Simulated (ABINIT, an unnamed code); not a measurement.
**CaS (Oldhamite): third-order response**

Aim: Raman and infrared lines of CaS (Oldhamite).

Main program and level: ABINIT 10.8.3; DFT LDA, scalar-relativistic, plane waves, PseudoDojo norm-conserving pseudopotentials.

Report form: the programs' logs are mostly left out.

The database entry behind the starting cell differs from later determinations by our own check (0.1 to 0.3 % short, probably kX units), so it need not match the best structure at ambient conditions.

## (1) Starting point

Symmetry: Fm-3m, No. 225, cubic system. Conventional cell: a = 5.562 Å, b = 5.562 Å, c = 5.562 Å, α = 90.00°, β = 90.00°, γ = 90.00°. Nearest to Ca lie 6 S at 2.78 Å. S has 6 Ca at 2.78 Å nearest. Farther neighbours and most contacts between anions are not listed.

## (2) Relaxing the cell and atoms

The harmonic expansion needs vanishing forces, and a free crystal bears no stress, so cell and atoms are brought to rest. Stress is more sensitive to the basis than forces are: the last 3 Ha under the cutoff are smoothed with ecutsm, and the cutoff is raised above that of the later runs.

The starting cell comes from a relaxation made beforehand in the unnamed code (LDA, PseudoDojo NC).

Contents of relax.abi:

```
# relaxation
ionmov 2
optcell 2
dilatmx 1.08
ntime 40
tolmxf 1.0d-05
tolvrs 1.0d-14
prtwf 0
prtden 0
chksymtnons 0

# basis, mesh and filling
ecut 38.0
ecutsm 3.0
ngkpt 8 8 8
nshiftk 1
shiftk 0.0 0.0 0.0
istwfk *1
occopt 1
nband 8
nstep 100
diemac 9.0
prtebands 0
prtgsr 0

# cell and atoms
acell 7.432300048 7.432300048 7.432300048
rprim 
    0.0 0.7071067812 0.7071067812
    0.7071067812 0.0 0.7071067812
    0.7071067812 0.7071067812 0.0
ntypat 2
znucl 20 16
natom 2
typat 1 2
xred 
    0.0 0.0 0.0
    0.5 0.5 0.5
pp_dirpath "./pseudo"
pseudos "Ca.upf, S.upf"
```

Started as:

```bash
$ OMP_NUM_THREADS=1 mpirun -n 4 abinit relax.abi > relax.log
```

Little changed from the start: no atom moved by 0.005 Å and no cell edge by 0.1 %.

Read from the output:

```
volume per atom : 21.51 Å³
pressure        : -0.001339 GPa
```

## (3) Self-consistent run for the response

The response is built on these wavefunctions, so the potential is converged far more tightly than an energy would need. The mesh is shifted off Γ, since shifted meshes converge sums over the zone faster.

Contents of gs.abi:

```
# ground state
tolvrs 1.0d-16
prtden 1
prtwf 1

# basis, mesh and filling
ecut 30.0
ngkpt 6 6 6
nshiftk 4
shiftk 
    0.5 0.5 0.5
    0.5 0.0 0.0
    0.0 0.5 0.0
    0.0 0.0 0.5
istwfk *1
occopt 1
nband 8
nstep 100
diemac 9.0
prtebands 0
prtgsr 0

# cell and atoms
acell 7.432300048 7.432300048 7.432300048
rprim 
    0.0 0.7071067812 0.7071067812
    0.7071067812 0.0 0.7071067812
    0.7071067812 0.7071067812 0.0
ntypat 2
znucl 20 16
natom 2
typat 1 2
xred 
    0.0 0.0 0.0
    0.5 0.5 0.5
pp_dirpath "./pseudo"
pseudos "Ca.upf, S.upf"
```

Started as:

```bash
$ OMP_NUM_THREADS=1 mpirun -n 4 abinit gs.abi > gs.log
```

This step gave:

* pressure: -0.1446 GPa

The cell stands at -0.14 GPa: the relaxation ran with a smoothed and higher cutoff and on another k mesh.

## (4) Empty bands

Empty bands on the ground state's density check that the gap assumed so far is there in this cell.

Contents of gap.abi:

```
# empty bands on the ground state's density
iscf -2
getden_filepath "gso_DEN"
tolwfr 1.0d-12
nbdbuf 2
prtwf 0

# basis, mesh and filling
ecut 30.0
ngkpt 8 8 8
nshiftk 1
shiftk 0.0 0.0 0.0
istwfk *1
occopt 1
nband 12
nstep 100
diemac 9.0
prtebands 0
prtgsr 0

# cell and atoms
acell 7.432300048 7.432300048 7.432300048
rprim 
    0.0 0.7071067812 0.7071067812
    0.7071067812 0.0 0.7071067812
    0.7071067812 0.7071067812 0.0
ntypat 2
znucl 20 16
natom 2
typat 1 2
xred 
    0.0 0.0 0.0
    0.5 0.5 0.5
pp_dirpath "./pseudo"
pseudos "Ca.upf, S.upf"
```

Started as:

```bash
$ OMP_NUM_THREADS=1 mpirun -n 4 abinit gap.abi > gap.log
```

This step gave:

```
gap on the k-mesh : 1.973 eV
```

In this cell the gap on the mesh is 2.0 eV, indirect (smallest direct 2.8 eV), so fixed occupations hold.

## (5) Zone-centre response

The derivative of the wavefunctions by k comes first, since the response to a field is built on it; then the field and the displacements that symmetry doesn't supply are solved at q = 0. By the 2n+1 theorem the first-order wavefunctions also give third derivatives: Raman tensors and the non-linear susceptibility.

It reads the wavefunctions written in step 3.

Contents of dfpt_gamma.abi:

```
ndtset 3

# common to the responses
getwfk_filepath "gso_WFK"
kptopt 2
nqpt 1
qpt 0.0 0.0 0.0
asr 0
chneut 0

# d/dk
rfelfd1 2
rfdir1 1 1 1
iscf1 -3
tolwfr1 1.0d-20

# displacements, field
rfphon2 1
rfatpol2 1 2
rfdir2 1 1 1
rfelfd2 3
getddk2 1
tolvrs2 1.0d-10
prepanl2 1
prtden2 1

# third order
optdriver3 5
getden_filepath3 "gso_DEN"
get1den3 2
get1wf3 2
getddk3 1
d3e_pert1_elfd3 1
d3e_pert1_phon3 1
d3e_pert1_atpol3 1 2
d3e_pert1_dir3 1 1 1
d3e_pert2_elfd3 1
d3e_pert2_dir3 1 1 1
d3e_pert3_elfd3 1
d3e_pert3_dir3 1 1 1
usepead3 1
tolvrs3 1.0d-10

# basis, mesh and filling
ecut 30.0
ngkpt 6 6 6
nshiftk 4
shiftk 
    0.5 0.5 0.5
    0.5 0.0 0.0
    0.0 0.5 0.0
    0.0 0.0 0.5
istwfk *1
occopt 1
nband 8
nstep 100
diemac 9.0
prtebands 0
prtgsr 0

# cell and atoms
acell 7.432300048 7.432300048 7.432300048
rprim 
    0.0 0.7071067812 0.7071067812
    0.7071067812 0.0 0.7071067812
    0.7071067812 0.7071067812 0.0
ntypat 2
znucl 20 16
natom 2
typat 1 2
xred 
    0.0 0.0 0.0
    0.5 0.5 0.5
pp_dirpath "./pseudo"
pseudos "Ca.upf, S.upf"
```

Started as:

```bash
$ OMP_NUM_THREADS=1 mpirun -n 4 abinit dfpt_gamma.abi > dfpt_gamma.log
```

This step gave:

- miss of the charge sum rule: 3.66e-4 e
- largest acoustic frequency at the zone centre before the sum rule: 1.32 cm⁻¹
- highest optical zone-centre mode (no LO-TO term): 242.7 cm⁻¹
- lowest optical zone-centre mode: 242.7 cm⁻¹
- mean high-frequency dielectric constant: 5.4
- largest Born charge in size (third of the trace): 2.354 e

Born charge (rows field, columns displacement), before the sum rule (e), principal values of the symmetric part by kind of site:

```
atom  atoms with these values    low  middle   high   mean
 Ca1                        1   2.35    2.35   2.35   2.35
  S2                        1  -2.35   -2.35  -2.35  -2.35
```

In full for S2:

```
-2.35  0.00  0.00
 0.00 -2.35  0.00
 0.00  0.00 -2.35
```

High-frequency dielectric tensor:

```
5.40 0.00 0.00
0.00 5.40 0.00
0.00 0.00 5.40
```

The acoustic modes at Γ come out as far as 1.3 cm⁻¹ from zero, where they should vanish, a small numerical error; the Born charges miss their sum rule by 3.7e-4 e, which is good.

## (6) Zone-centre analysis

anaddb reads the merged derivatives, imposes the acoustic sum rule and charge neutrality, and adds the LO-TO term along chosen directions.

Contents of anaddb.abi:

```
ddb_filepath "gamma_DDB"
output_file "anaddb.abo"
outdata_prefix "anaddb"
asr 1
chneut 1
enunit 2
eivec 1
nph1l 1
qph1l 0.0 0.0 0.0 1.0
dieflag 1
nph2l 3
qph2l 
    1.0 0.0 0.0 0.0
    0.0 0.0 1.0 0.0
    1.0 1.0 1.0 0.0
nlflag 1
ramansr 1
alphon 1
prtmbm 1
```

Contents of mrgddb.in:

```
gamma_DDB
merged
3
dfpt_gammao_DS2_DDB
dfpt_gammao_DS3_DDB
gso_DDB
```

Started as:

```bash
$ mrgddb < mrgddb.in > mrgddb.log
$ OMP_NUM_THREADS=1 anaddb anaddb.abi > anaddb.log
```

Read from the output:

| Quantity | Value |
| --- | --- |
| mean static dielectric constant | 11.44 |
| highest mode moved by the LO-TO term | 353.2 cm⁻¹ |

No LO-TO term; unit eigenvectors of the mass-weighted matrix, from anaddb's displacements. Modes at Γ, with each element's share of the kinetic energy:

```
mode  frequency (cm⁻¹)  symmetry  Ca %  S %
   1               0.0  acoustic    56   44
   2               0.0  acoustic    56   44
   3               0.0  acoustic    56   44
   4             242.7       T1u    44   56
   5             242.7       T1u    44   56
   6             242.7       T1u    44   56
```

Displacements in mode 4 (242.7 cm⁻¹), the largest set to 1:
```
Ca1  0.00  0.00  0.80
S2   0.00  0.00 -1.00
```

Trace of the oscillator strength, degenerate modes summed. Lines of the infrared spectrum (strongest = 100):

```
position (cm⁻¹)  lines merged  IR intensity, relative
            243             3                     100
```

Static dielectric tensor (ions relaxed, fixed cell):

```
11.44  0.00  0.00
 0.00 11.44  0.00
 0.00  0.00 11.44
```

The rule moves no optical mode by more than 0.1 cm⁻¹.

## (7) Sum rules set otherwise (asr 0)

Without the rule the raw error of the acoustic modes shows.

anaddb.abi: that of step 6 with these lines changed.

```diff
@@ -3,4 +3,4 @@
 outdata_prefix "anaddb"
-asr 1
-chneut 1
+asr 0
+chneut 0
 enunit 2
```

mrgddb.in is that of step 6.

Zone-centre frequencies as printed; negative means imaginary. Modes:

```
mode  frequency (cm⁻¹)
   1              1.32
   2              1.32
   3              1.32
   4             242.7
   5             242.7
   6             242.7
```

## (8) Cross-check with the unnamed code

The same cell, potentials and cutoff go through another code, on another k mesh. Its k mesh is centred on Γ.

This step: DFT LDA, scalar-relativistic, plane waves, PseudoDojo norm-conserving pseudopotentials (unnamed code).

Contents of input.yaml:

```yaml
crystal:
  lattice:
    - [0.0, 2.7810536645, 2.7810536645]
    - [2.7810536645, 0.0, 2.7810536645]
    - [2.7810536645, 2.7810536645, 0.0]
  atoms:
    - { symbol: Ca, position: [0.0, 0.0, 0.0] }
    - { symbol: S, position: [0.5, 0.5, 0.5] }
kpoints:
  mp_grid: { grid: [8, 8, 8] }
hamiltonian:
  xc: lda
  pseudopotentials: { kind: nc, accuracy: standard }
scf:
  occupations: { method: fixed }
output:
  eigenvalues: true
basis:
  ecutwfc: 816.342
phonons:
  method: dfpt
  dielectric: true
  rigid_motions: translations
  raman: true
```

Started as:

```bash
$ dft run input.yaml --threads 4 --pin off --max-ram 8192MiB --backend cpu --events-out ev --progress --plain --runs-dir out
```

Run time: 1.8 min. Hardware: 4 threads; peak memory 0.96 GiB.

Read from the output:

```yaml
sum_rule_residual_before_enforcement: 3.20e-4 eV/Å²
miss_of_the_charge_sum_rule: 2.42e-4 e
estimated_error_of_the_dielectric_tensor: 0.01327
estimated_error_of_the_born_charges: 0.01056 e
highest_optical_zone_centre_mode_no_lo_to_term: 242.6 cm⁻¹
lowest_optical_zone_centre_mode: 242.6 cm⁻¹
mean_high_frequency_dielectric_constant: 5.402
largest_born_charge_in_size_third_of_the_trace: 2.355 e
mean_static_dielectric_constant: 11.45
```

Transverse modes. Infrared lines, with heights relative to the strongest:

```
position (cm⁻¹)  label  IR intensity ((D/Å)²/amu), degenerate modes summed, relative
            243    T1u                                                           100
```

## (9) The two compared: ABINIT PseudoDojo and the unnamed code, PseudoDojo

Numbers from this step:

```yaml
root_mean_square_difference: 0.07 cm⁻¹
largest_difference: 0.07 cm⁻¹
```

Frequencies side by side, by row:

```
q (reciprocal lattice)  mode  ABINIT PseudoDojo (cm⁻¹)  unnamed, PseudoDojo (cm⁻¹)
                 0 0 0     1                         0                          0
                 0 0 0     2                         0                          0
                 0 0 0     3                         0                          0
                 0 0 0     4                     242.7                      242.6
                 0 0 0     5                     242.7                      242.6
                 0 0 0     6                     242.7                      242.6
```

The two runs side by side. Further quantities:

```
                                                                               quantity  ABINIT PseudoDojo  unnamed, PseudoDojo
                                                                                mean ε∞                5.4               5.402
largest Born charge in size (e; the first before, the second after the charge sum rule)              2.354               2.355
                                                       summed IR intensity ((D/Å)²/amu)              21.53               21.54
                                                         summed Raman activity (Å⁴/amu)                  0                   0
```

At the zone centre the largest difference (acoustic modes at Γ apart) is 0.03 % of the highest mode.

## (10) Summary of results

```yaml
space_group_after_relaxation: Fm-3m
volume_per_atom: 21.5 Å³
highest_optical_zone_centre_mode_no_lo_to_term: 242.7 cm⁻¹
highest_mode_moved_by_the_lo_to_term: 353.2 cm⁻¹
mean_high_frequency_dielectric_constant: 5.4
largest_born_charge_in_size_third_of_the_trace: 2.35 e
mean_static_dielectric_constant: 11.4
imaginary_optical_modes_at_the_zone_centre_no_q_mesh_in_this_session: none
largest_difference_from_dft_pseudodojo: 0.07 cm⁻¹
```

What this shows: No mode is Raman active in this structure; the strongest infrared line lies at 243 cm⁻¹. At the LDA level the optical modes of CaS (Oldhamite) at the zone centre (no LO-TO term) lie at 243 cm⁻¹. Along the directions run, the highest mode that the macroscopic field moves lies at 353 cm⁻¹. Lattice motion raises the mean dielectric constant from 5.4 to 11.44. The Born charge of Ca is 2.354 e against a formal charge of +2, somewhat above it. The Lyddane-Sachs-Teller relation holds: (ωLO/ωTO)² is 2.12 and ε₀/ε∞ is 2.12. ABINIT PseudoDojo and the unnamed code, PseudoDojo agree to 0.07 cm⁻¹ (0.03 % of the highest mode compared) on all solved modes but the acoustic ones at Γ, without the LO-TO term. These are harmonic frequencies at zero temperature: anharmonic shifts and linewidths and thermal expansion are left out. The unnamed code warns that the cutoff lies 17 % under the one recommended for these files; agreement at one cutoff is not convergence.

[Host names and launcher messages were left out of these logs when they were recorded.]

[Logs are printed without paths, hosts, clocks, repeated set-up lines and the standing remarks that a program may print on its own settings, such as how far it seeks lower states.]

[Hosts, paths, dates, database ids (printed as entryN), source tags and the programs' standing remarks are cut or masked in the printed files.]
